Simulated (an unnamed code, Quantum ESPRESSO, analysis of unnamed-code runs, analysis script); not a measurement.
Records of electronic-structure calculations.

## N_i in AlN (P6_3mc): levels and formation energies (Quantum ESPRESSO)

The cell holds 73 atoms: 36 Al and 37 N. Cell: a = 9.345 Å, b = 9.345 Å, c = 9.978 Å, α = 90.0°, β = 90.0°, γ = 120.0°. It derives from AlN (space group P6_3mc). Nearest the centre at fractional (0.667, 0.667, 0.345): N73 at 1.32 Å, Al33 at 2.04 Å, Al65 at 2.04 Å, Al41 at 2.05 Å, N35 at 2.09 Å, N67 at 2.12 Å, Al58 at 2.38 Å, N60 at 2.38 Å.

| Item | Value |
| --- | --- |
| method | Quantum ESPRESSO plane-wave DFT, PBEsol, GBRV 1.5 PBEsol potentials; relaxation of all atoms of a defect supercell (and 2 further levels or steps) |
| program | Quantum ESPRESSO 7.5 and analysis script |
| settings of one run | k points one point (1/4, 1/4, 1/4), cutoff 544.228 eV, 151 bands, potential files Al: al_pbesol_v1.uspp.F.UPF, N: n_pbesol_v1.2.uspp.F.UPF, valence Al: 3.0, N: 5.0 e, potential kinds Al: us, N: us, pp set GBRV 1.5 PBEsol, ecut scale 0.9, cell from relaxed with Quantum ESPRESSO at this level in an earlier run |
| cost | 6 runs, 8.8 min in all on 8 MPI ranks of Arm Neoverse V2, shared host (the runs of this entry) |
| notes | The program’s warnings: the system is metallic, specify occupations. Of the steps between neighbouring charges, (−1/−2) (4.99 eV) lies outside the gap. Where such a step puts a carrier into a host band, it costs more at these k-points than at the band edge (no band-filling term is applied), and its value means little; where the carrier stays bound, the too small gap or a large relaxation puts the step outside. At charge +1 filled and empty levels lie within 0.3 eV and only the state without spin was run, so a spin-aligned state could be lower. Limits: one k-point off the zone centre stands for the whole zone; the host was not tested for a distortion of lower energy; PBEsol makes the gap too small and tends to spread out bound carriers. |
| gap of the host | 4.08 eV |
| level (plus 1/0) | 0.88 eV above the valence top |
| level (0/minus 1) | 1.98 eV above the valence top |
| formation energy at charge plus 1, Fermi level at the valence top, the exchanged atoms from their elements | 3.97 eV |
| formation energy at charge 0, Fermi level at the valence top, the exchanged atoms from their elements | 4.84 eV |
| formation energy at charge minus 1, Fermi level at the valence top, the exchanged atoms from their elements | 6.82 eV |

With Quantum ESPRESSO, N_i has (+1/0) at 0.88 and (0/−1) at 1.98 eV above the valence top, in a gap of 4.08 eV (charges −3 to +1 were run). The largest correction, 1.887 eV at charge −3, is 2.348 eV from the point charge and -0.462 eV from the shift.

[Hosts, paths, dates, database ids (printed as entryN), source tags and the programs' standing remarks are cut or masked in the printed files.]
